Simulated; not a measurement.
Ga2S3 (Cc), computed twice by G0W0.

Symmetry: Cc, No. 9, monoclinic system. The conventional cell has a = 11.107 Å, b = 6.395 Å, c = 7.021 Å, α = 90.00°, β = 121.17°, γ = 90.00°. Ga has 4 S at 2.19 to 2.33 Å nearest. Nearest to Ga lie 4 S at 2.20 to 2.32 Å. Nearest to S lie 2 Ga at 2.19 to 2.20 Å. S has 3 Ga at 2.31 to 2.32 Å nearest. Nearest to S lie 3 Ga at 2.31 to 2.33 Å. Farther neighbours and most contacts between anions are not listed.

```
Ga S
1.0
     5.55350   -3.19750    0.00000
     5.55350    3.19750    0.00000
    -3.63392    0.00000    6.00742
Ga S
4 6
Direct
  0.63979 0.44447 0.12512
  0.44447 0.63979 0.62512
  0.26820 0.13232 0.11559
  0.13232 0.26820 0.61559
  0.90890 0.08110 0.98380
  0.08110 0.90890 0.48380
  0.43030 0.24530 0.49990
  0.24530 0.43030 0.99990
  0.59010 0.75810 0.00840
  0.75810 0.59010 0.50840
```

The cell and positions come from the Crystallography Open Database and are kept as given unless a step says otherwise.

The first (start LDA+U(Ga-d,2), 2×2×2 mesh, 890 empty bands, screening to 150 eV, PAW set soft_1 files; 1 × NVIDIA H100 80GB HBM3 (shared by 6 runs) with 3 threads of AMD EPYC 7R13 (Zen 3), shared host) gave, on its mesh: starting gap 1.67 eV, G0W0 gap 2.99 eV, RPA ε∞ (mean) 7.35, 37 s.

**Question.** The second changes start from LDA+U(Ga-d,2) to LDA+U(Ga-d,3). What does it give?

It gave: starting gap 1.67 eV, G0W0 gap 2.99 eV, RPA ε∞ (mean) 7.34, 36 s. The G0W0 gap moves by +0.003 eV, +0.002 eV from the start and +0.001 eV from the correction. Σc changes by −0.002 eV at the valence top and +0.001 eV at the conduction bottom, and Σx − Vxc between them by −0.002 eV.

Limits: not at the basis limit; no spin-orbit coupling; coarse k mesh.

[Paths, hosts, dates, memory and timing lines, banners, echoed tables and standing remarks are left out of the program output.]

[Logs are printed without paths, hosts, clocks, repeated set-up lines and the standing remarks that a program may print on its own settings, such as how far it seeks lower states.]

[Runs of the session that timed out or met a known fault of the program may be left out.]

[Cells called generated may have been cut or substituted from an entry of the Crystallography Open Database or the Materials Project.]

[Hosts, paths, dates, database ids (printed as entryN), source tags and the programs' standing remarks are cut or masked in the printed files.]
